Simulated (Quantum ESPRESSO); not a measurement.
# CsH (Fm-3m): interpolated phonons against the q mesh, part 4 of 4

Wanted: the dispersion of CsH (Fm-3m) from q meshes of several sizes.

Quantum ESPRESSO 7.5; DFT LDA, scalar-relativistic, plane waves, PseudoDojo norm-conserving pseudopotentials.

So far. Step 9 (Zone-centre analysis): The rule moves no optical mode by more than 0.1 cm⁻¹. Step 10 (Modes along a direction of q (1 0 0)): The field moves one mode, from 452 to 724 cm⁻¹; the others stay. The relaxed cell has a = 6.094 Å (conventional setting).

The database entry behind the starting cell differs from later determinations by our own check (0.1 to 0.3 % short, probably kX units), so it need not match the best structure at ambient conditions.

**18. Dispersion, q mesh 3×3×3**

From the force constants any wavevector is cheap; points of the mesh come back as solved, but for the sum rule and, in polar crystals, the LO-TO term at Γ; the rest is interpolation.

matdyn.in reads:

```
 &input
    asr='simple',
    flfrc='x.fc',
    flfrq='x.freq',
    flvec='x.modes',
    q_in_band_form=.true.,
    q_in_cryst_coord=.true.,
 /
8
  0.0000000   0.0000000   0.0000000  12  ! GAMMA
  0.0000000   0.5000000   0.5000000  12  ! X
 -0.0000000   0.6250000   0.3750000   1  ! U
 -0.3750000   0.3750000  -0.0000000  12  ! K
  0.0000000   0.0000000   0.0000000  12  ! GAMMA
 -0.0000000   0.5000000  -0.0000000  12  ! L
 -0.2500000   0.5000000   0.2500000  12  ! W
  0.0000000   0.5000000   0.5000000   1  ! X
```

On the command line:

```bash
matdyn.x -in matdyn.in > matdyn.out
```

Output:

```text
[banner, memory and clock lines left out]
Program MATDYN v.7.5

 mass for atomic type   1 not given; uses mass from file x.fc
 mass for atomic type   2 not given; uses mass from file x.fc
```

Run time: 0.77 s. Hardware: 1 thread of Intel Xeon Platinum 8559C (Emerald Rapids), shared host.

Matdyn.x, sum rule simple. The phonon branches at the labelled points (cm⁻¹):

```csv
point,branch 1,branch 2,branch 3,branch 4,branch 5,branch 6
Γ,0,0,0,452,452,724
halfway,20,20,58,473,473,696
X,32,32,61,473,473,487
halfway,35,40,59,489,494,509
U,40,51,54,507,523,587
jump to K,40,51,54,507,523,587
halfway,27,39,54,492,534,725
Γ,0,0,0,452,452,724
halfway,33,33,45,511,511,728
L,42,42,64,577,577,748
halfway,42,47,60,545,551,673
W,48,49,49,507,507,605
halfway,38,43,57,489,498,543
X,32,32,61,473,473,487
```

The phonon branches as a text plot (rows in cm⁻¹):

```
    732 |******                **********************
    701 |      *             **                      *
    670 |       *           *                         *
    639 |                 **                           *
    608 |        *                                      ****
    577 |         *      *                      *****       *
    545 |          *    * *******             **     ***     *
    514 |           *  ********* *          **         ********
    483 |     ***********       ****     ***                 ****
    452 |*****                     ******
    421 |
    390 |
    358 |
    327 |
    296 |
    265 |
    234 |
    203 |
    171 |
    140 |
    109 |
     78 |        ***                             ****
     47 |   *****   ****************      ***********************
     16 |***********            ************
         Γ           X  U|K            Γ         L        W     X
```

**19. Sums over the zone, q mesh 3×3×3**

Sums over the zone need many more wavevectors than were solved, so the interpolation is sampled on a dense mesh.

matdyn.in reads:

```
 &input
    asr='simple',
    flfrc='x.fc',
    dos=.true.,
    fldos='x.dos',
    nk1=13,
    nk2=13,
    nk3=13,
    deltaE=1.0,
 /
```

On the command line:

```bash
matdyn.x -in matdyn.in > matdyn.out
```

Output:

```text
[banner, memory and clock lines left out]
Program MATDYN v.7.5

 mass for atomic type   1 not given; uses mass from file x.fc
 mass for atomic type   2 not given; uses mass from file x.fc
```

The job ended after 4.7 s (1 thread).

Numbers from this step:

| Property | Result |
| --- | --- |
| zero-point energy per atom | 56.98 meV |
| heat capacity at 300 K | 19.40 J/(mol atoms K) |
| vibrational entropy at 300 K | 35.66 J/(mol atoms K) |

The phonon density of states has structure finer than the step of the table below, so its rows give means over 20 cm⁻¹, whole bins alone (the curve runs from 0 to 748 cm⁻¹). Peaks (cm⁻¹: height): total 40.0: 0.128, 60.0: 0.134, 512.0: 0.0331, 728.0: 0.0202; Cs 40.0: 0.128, 60.0: 0.134; H 512.0: 0.0331, 728.0: 0.0201.

Tetrahedra. The phonon density of states by wavenumber; means over each step; values in 1/cm⁻¹/cell:

```csv
wavenumber (cm⁻¹),total,Cs,H
20,0.0149,0.0148,7.8e-5
40,0.0855,0.0854,1.7e-4
60,0.0486,0.0485,5.2e-5
80,0,0,0
100,0,0,0
120,0,0,0
140,0,0,0
160,0,0,0
180,0,0,0
200,0,0,0
220,0,0,0
240,0,0,0
260,0,0,0
280,0,0,0
300,0,0,0
320,0,0,0
340,0,0,0
360,0,0,0
380,0,0,0
400,0,0,0
420,0,0,0
440,5.0e-7,0,5.0e-7
460,0.00196,1.3e-5,0.00195
480,0.0116,6.0e-5,0.0115
500,0.0225,8.2e-5,0.0224
520,0.0284,6.6e-5,0.0283
540,0.0227,2.4e-5,0.0227
560,0.0154,6.5e-6,0.0154
580,0.00338,0,0.00338
600,0.00345,0,0.00345
620,0.00442,0,0.00442
640,0.00454,0,0.00454
660,0.00487,0,0.00487
680,0.00544,0,0.00544
700,0.00655,4.0e-6,0.00655
720,0.0120,2.9e-5,0.0120
```

**20. The two compared: q mesh 2x2x2 and q mesh 3x3x3**

Numbers from this step:

| Item | Value |
| --- | --- |
| root-mean-square difference on the path | 13.4 cm⁻¹ |
| largest difference on the path | 70.2 cm⁻¹ |

The two runs side by side. Further quantities:

```csv
quantity,q mesh 2x2x2,q mesh 3x3x3
"CPU time (s, shared host)",530,1000
```

**21. Results**

- space group after relaxation: Fm-3m
- volume per atom: 28.3 Å³
- gap on the k-mesh: 1.75 eV
- highest optical zone-centre mode (no LO-TO term): 452.2 cm⁻¹
- highest mode moved by the LO-TO term: 723.6 cm⁻¹
- mean high-frequency dielectric constant: 3.64
- largest Born charge in size (third of the trace): 1.16 e
- mean static dielectric constant: 9.33
- q mesh: 3×3×3
- lowest mode on the q mesh (acoustic ones at the zone centre apart): 26.1 cm⁻¹
- zero-point energy per atom: 57.0 meV
- heat capacity at 300 K: 19.4 J/(mol atoms K)
- vibrational entropy at 300 K: 35.7 J/(mol atoms K)
- imaginary modes on the q mesh: none

On the path the q mesh 1x1x1 and the q mesh 2x2x2 part by 53.7 cm⁻¹ in the root mean square and 150 cm⁻¹ at most; the first costs 23 % of the second's CPU time. On the path the q mesh 3x3x3 and the q mesh 2x2x2 part by 13.4 cm⁻¹ in the root mean square and 70 cm⁻¹ at most; the first costs 189 % of the second's CPU time. The two densest meshes still part, so the bands between solved points are not converged. Each mesh is exact only on its own points: even meshes hold the zone-boundary points at one half, odd ones interpolate them. CsH (Fm-3m) is dynamically stable on the 3×3×3 mesh; its spectrum reaches 748 cm⁻¹. At the LDA level the optical modes of CsH (Fm-3m) at the zone centre (no LO-TO term) lie at 452 cm⁻¹. Along axes with an odd number of divisions the mesh misses the zone-boundary points at one half, where instabilities often lie; those are only interpolated. Along the directions run, the highest mode that the macroscopic field moves lies at 724 cm⁻¹. Lattice motion raises the mean dielectric constant from 3.645 to 9.333. The Lyddane-Sachs-Teller relation holds: (ωLO/ωTO)² is 2.56 and ε₀/ε∞ is 2.56. These are harmonic frequencies at zero temperature: anharmonic shifts and linewidths and thermal expansion are left out. Spin-orbit coupling is left out, which can matter for the heavy elements here.

[Host names and launcher messages were left out of these logs when they were recorded.]

[Logs are printed without paths, hosts, clocks, repeated set-up lines and the standing remarks that a program may print on its own settings, such as how far it seeks lower states.]

[Hosts, paths, dates, database ids (printed as entryN), source tags and the programs' standing remarks are cut or masked in the printed files.]
